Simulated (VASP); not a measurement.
# Diamond: the part of the PBE0 gap opening that HSE06 screening removes

## Problem

A global hybrid functional such as PBE0 mixes a fixed share of exact exchange into a semilocal functional and widens the gap of a solid. HSE06 keeps the exact exchange only at short range, which makes it cheaper to converge but takes back part of the widening. Anyone choosing between the two for diamond, a wide-gap semiconductor with an indirect gap, needs to know how large that part is and what sets it.

| quantity | symbol | value | unit | origin |
| --- | --- | --- | --- | --- |
| k-point mesh of the calculation | k | 7×7×7 | – | setting of the run |
| k-point mesh of the PBE run | k_0 | 10×10×10 | – | setting of the run |
| band edges (indirect gap): valence top, conduction bottom (fractional k) | k_v, k_c | (0, 0, 0), (0.389, 0, 0.389) | – | computed [1] |
| PBE gap | E_g(0) | 4.149 | eV | computed [1] |
| share of exact exchange in the global hybrid | α_g | 0.25 | – | setting of the run |
| gap of that global hybrid | E_g(α_g) | 6.048 | eV | computed [2] |
| share of short-range exact exchange in HSE | α | 0.25 | – | setting of the run |
| range parameter of HSE06 | ω_6 | 0.2 | 1/Å | setting of the run |
| computed HSE06 gap, used from here on to size the hole | E_g^HSE06 | 5.315 | eV | computed [3] |
| electronic dielectric constant, mean (field response) | ε_∞ | 5.802 | – | computed [4] |
| cubic lattice constant of the cell used | a | 3.567 | Å | from the cell |
| measured lattice constant (cubic lattice constant, experimental literature value) | a_exp | 3.5669 | Å | measured [5] |
| functional and k mesh of the field response | k_ε | LDA, 14×14×14 | – | setting of the run |

[1] Computed: VASP 6.6.1, plane waves and PAW, Kohn-Sham DFT, PBE.

[2] Computed: VASP 6.6.1, plane waves and PAW, Kohn-Sham DFT, PBE0.

[3] Computed: VASP 6.6.1, plane waves and PAW, Kohn-Sham DFT, HSE06.

[4] Computed: VASP 6.6.1, plane waves and PAW, Kohn-Sham DFT, LDA.

[5] Measured: "Fermi level pinning by defects can explain the large reported carbon 1s binding energy variations in diamond" (2019, arXiv:1902.02958); literature value used as input for the calculation cells; temperature not stated.

Constants: e^2/4πε_0 = 14.4 eV Å; a_B = 0.52918 Å.

1. Find how fast the gap grows with the share of exact exchange.
2. Derive the largest loss that removing the long-range exchange can cause, and estimate the HSE06 gap.
3. Derive how a finite exchange hole weakens the loss. Find the range that the computed HSE06 gap implies, and decide whether it can be the size of the hole.
4. Estimate the gap when the share is set by the crystal's own screening, and judge it against measurement.

## Solution

### Gap and share of exact exchange

In generalised Kohn–Sham theory the hybrid Hamiltonian is

H(α) = H(0) + α (K − vₓ)

where vₓ is the semilocal exchange potential and K the exact-exchange operator,

(Kψ)(r) = −(e²/4πε₀) ∫ d³r′ ρ(r,r′) ψ(r′) / |r − r′|

Here ρ(r,r′) is the density matrix of one spin, the projector on the filled states. With the orbitals held fixed, every level moves linearly with α, and so does the gap. The slope is

dE_g/dα = [E_g(α_g) − E_g(0)] / α_g = (6.048 − 4.149) eV / 0.2500 = 7.596 eV

At HSE's share,

E_g^glob = E_g(0) + α dE_g/dα = 4.149 eV + 0.2500 × 7.596 eV = 6.048 eV

This only returns the PBE0 gap, because both functionals use the same share. The linear law does its work in the last part, where the share differs.

### The constant left at long range

HSE splits the interaction,

1/r = erfc(ωr)/r + erf(ωr)/r

and keeps exact exchange for the first term. The second can be written

erf(ωr)/r = (2/√π) ∫₀^ω exp(−r²t²) dt

For ωr ≪ 1 the exponential is 1, and the integral becomes the constant c = 2ω/√π. The exchange operator of a constant interaction is

(K_c ψ)(r) = −(e²/4πε₀) c ∫ d³r′ ρ(r,r′) ψ(r′)

Since ρ is a projector, a filled level drops by c e²/4πε₀ and an empty one stays.

HSE puts semilocal exchange in place of the removed part. For a constant interaction, a hole containing one electron gives the energy −½ c e²/4πε₀ per electron. The corresponding potential is uniform, shifts both edges alike and leaves the gap unchanged. Neglecting its variation in the real crystal gives

L^max = α (e²/4πε₀) (2ω/√π)

That this is the largest loss from the exact-exchange term follows from its Fourier form. For any state n,

−⟨n|K_LR|n⟩ = (e²/4πε₀) ∫ d³p/(2π)³ (4π/p²) exp(−p²/4ω²) Fₙ(p)

Fₙ(p) = Σ_j |⟨j|exp(−ip·r)|n⟩|², with j over filled states

Completeness keeps Fₙ between 0 and 1. With Fₙ = 1 the integral is (2/π) ∫₀^∞ exp(−p²/4ω²) dp = 2ω/√π. The filled edge therefore drops by no more than the constant, and the empty edge can only drop too, which reduces the loss.

With ω₆ = 0.2000 Å⁻¹ and e²/4πε₀ = 14.400 eV Å,

L₆^max = 0.2500 × 14.400 eV Å × 2 × 0.2000 Å⁻¹ / √π = 0.8124 eV

E_g^06 = 6.048 eV − 0.8124 eV = 5.236 eV

PBE0 opens the PBE gap by 1.899 eV, so the estimated loss is about 43 per cent of the opening. Nothing in L^max itself refers to diamond: the constant is fixed by the functional.

### A hole of finite width

Let the distance r be distributed as a Gaussian of width σ along each axis. Then

⟨exp(−r²t²)⟩ = (1 + 2σ²t²)^(−3/2)

⟨erf(ωr)/r⟩ = (2/√π) ∫₀^ω (1 + 2σ²t²)^(−3/2) dt = (2ω/√π) / √(1 + 2ω²σ²)

The loss is reduced by the factor q = 1/√(1 + 2ω²σ²). From here on the computed HSE06 gap is an input:

q = (E_g^glob − E_g^HSE06) / L₆^max = (6.048 − 5.315) eV / 0.8124 eV = 0.902

σ = √[(1/q² − 1)/2] / ω₆ = √[(1/0.902² − 1)/2] / 0.2000 Å⁻¹ = 1.7 Å

### A share set by screening

Distant charges in the crystal interact through e²/(4πε₀ε∞r), which suggests a global hybrid with α = 1/ε∞, here about 0.17. The linear law gives

E_g^(1/ε) = E_g(0) + (dE_g/dα)/ε∞ = 4.149 eV + 7.596 eV / 5.802 = 5.458 eV

| quantity | by hand | reference | unit | hand value less reference |
| --- | --- | --- | --- | --- |
| HSE06 gap with the largest loss, against the HSE06 calculation | 5.236 | 5.315 (a) | eV | −0.079 (−1.5 %) |
| gap at share 1/ε∞, against measurement (experimental band gap used as input) | 5.458 | 5.47 (b) | eV | −0.012 (−0.2 %) |

(a) Full calculation, as in [3].

(b) Measured: "Enhanced Electron Emission Performance and Air‐Surface Stability in ScO‐Terminated Diamond for Thermionic Energy Converters" (2024, PubMed Central 11600692); Literature experimental gap used as input, no source or temperature given; indirect gap of diamond.

### What the loss shows

The HSE06 calculation loses 0.733 eV, about 39 per cent of the opening. The constant alone overstates this loss by about a tenth. The much smaller percentage error in the gap is flattering, since most of that gap came in with the PBE0 value.

The fitted σ is not a prediction, and it is too large for the hole itself. Diamond has one electron of each spin per bond, and the bond is roughly 1.5 Å long, so an average hole should be narrower than 1 Å along each axis. Even 1 Å would cut the loss by only about 4 per cent, against the 10 per cent found. The lowering of the empty edge and the variation of the semilocal term may make up the rest, but neither was calculated separately. With the uniform semilocal shift subtracted, the constant model moves the filled edge down and the empty edge up by half of the largest loss each. The full calculations show both edges moving in these directions, each by somewhat less than that half, so the shortfall is shared between them.

The PBE0 gap is a further possible cause. Unscreened exchange converges slowly with the k mesh, and an error of 0.08 eV on the 7×7×7 mesh would be as large as the whole discrepancy. Near q = 1 the width goes as √(1 − q)/ω, so halving the shortfall would shrink σ by about 30 per cent. The result is best read as an effective range of exchange at the two edges.

The constant becomes a poor guide when ω is larger or when the density matrix reaches far, as in small-gap solids and metals.

### The close hit on the measured gap

The estimate with α = 1/ε∞ lies 0.012 eV below a literature value for the indirect gap, quoted without source or temperature. This agreement rests on cancellation. The calculation holds the nuclei still, whereas in the real crystal zero-point motion of the light carbon atoms lowers the gap. A correct fixed-nuclei result should therefore lie above the measured gap, not on it, and the 0.012 eV is no measure of the estimate's error.

The difference is also finer than the computed gaps allow. The conduction minimum is the lowest of a coarse row of k points between Γ and X. The true minimum can only lie at or below it, so the gaps come out too high, possibly by more than 0.012 eV. PBE, PBE0 and HSE06 share the same point, so this error largely cancels in the loss. It does not cancel in the estimate at share 1/ε∞, which a finer row would move down, away from the measured value. The k mesh of the PBE0 run matters here too: an error of 0.08 eV in that gap would shift the estimate by 0.08 eV / (0.25 × 5.802) = 0.06 eV.

How far the estimate is too low cannot be read from the tables, which give no size for the zero-point lowering. LDA tends to screen too strongly, which makes the share too small, but in diamond this excess is slight and can supply only a minor part of what is missing. A more likely cause is the single share itself. The value 1/ε∞ describes distant charges, yet the global hybrid applies it at short range as well, where the crystal screens less and more exact exchange should remain. No calculation here tests this.

### The next calculation

The next step for the loss is to evaluate the long-range exchange integral with the actual orbitals at both band edges, on a denser mesh. Its exact-exchange part can only lower the estimated loss, and so raise the estimated HSE06 gap above that of the constant model. For the comparison with experiment, the conduction minimum should first be located on a finer row of k points, and the PBE0 gap checked on a denser mesh. Adding electron–phonon coupling would then lower the computed gap and expose the cancellation.

Wall times in the study that this comes from, which may hold more runs than are used here (VASP, C, 2 atoms, cutoff 460 eV), all on 4 MPI ranks of Intel Xeon 6975P-C (Granite Rapids), shared host:

| run | level | k-mesh | wall time |
| --- | --- | --- | --- |
| relaxation of atoms | LDA | 10×10×10 | 1.2 s |
| SCF and bands | PBE | 10×10×10 | 2.4 s |
| SCF and bands | HSE06 | 7×7×7 | 63 s |
| dielectric response | LDA | 14×14×14 | 15 s |
| SCF and bands | PBE0 | 7×7×7 | 70 s |

[Starting structures of one or more of these runs were taken from the Crystallography Open Database.]
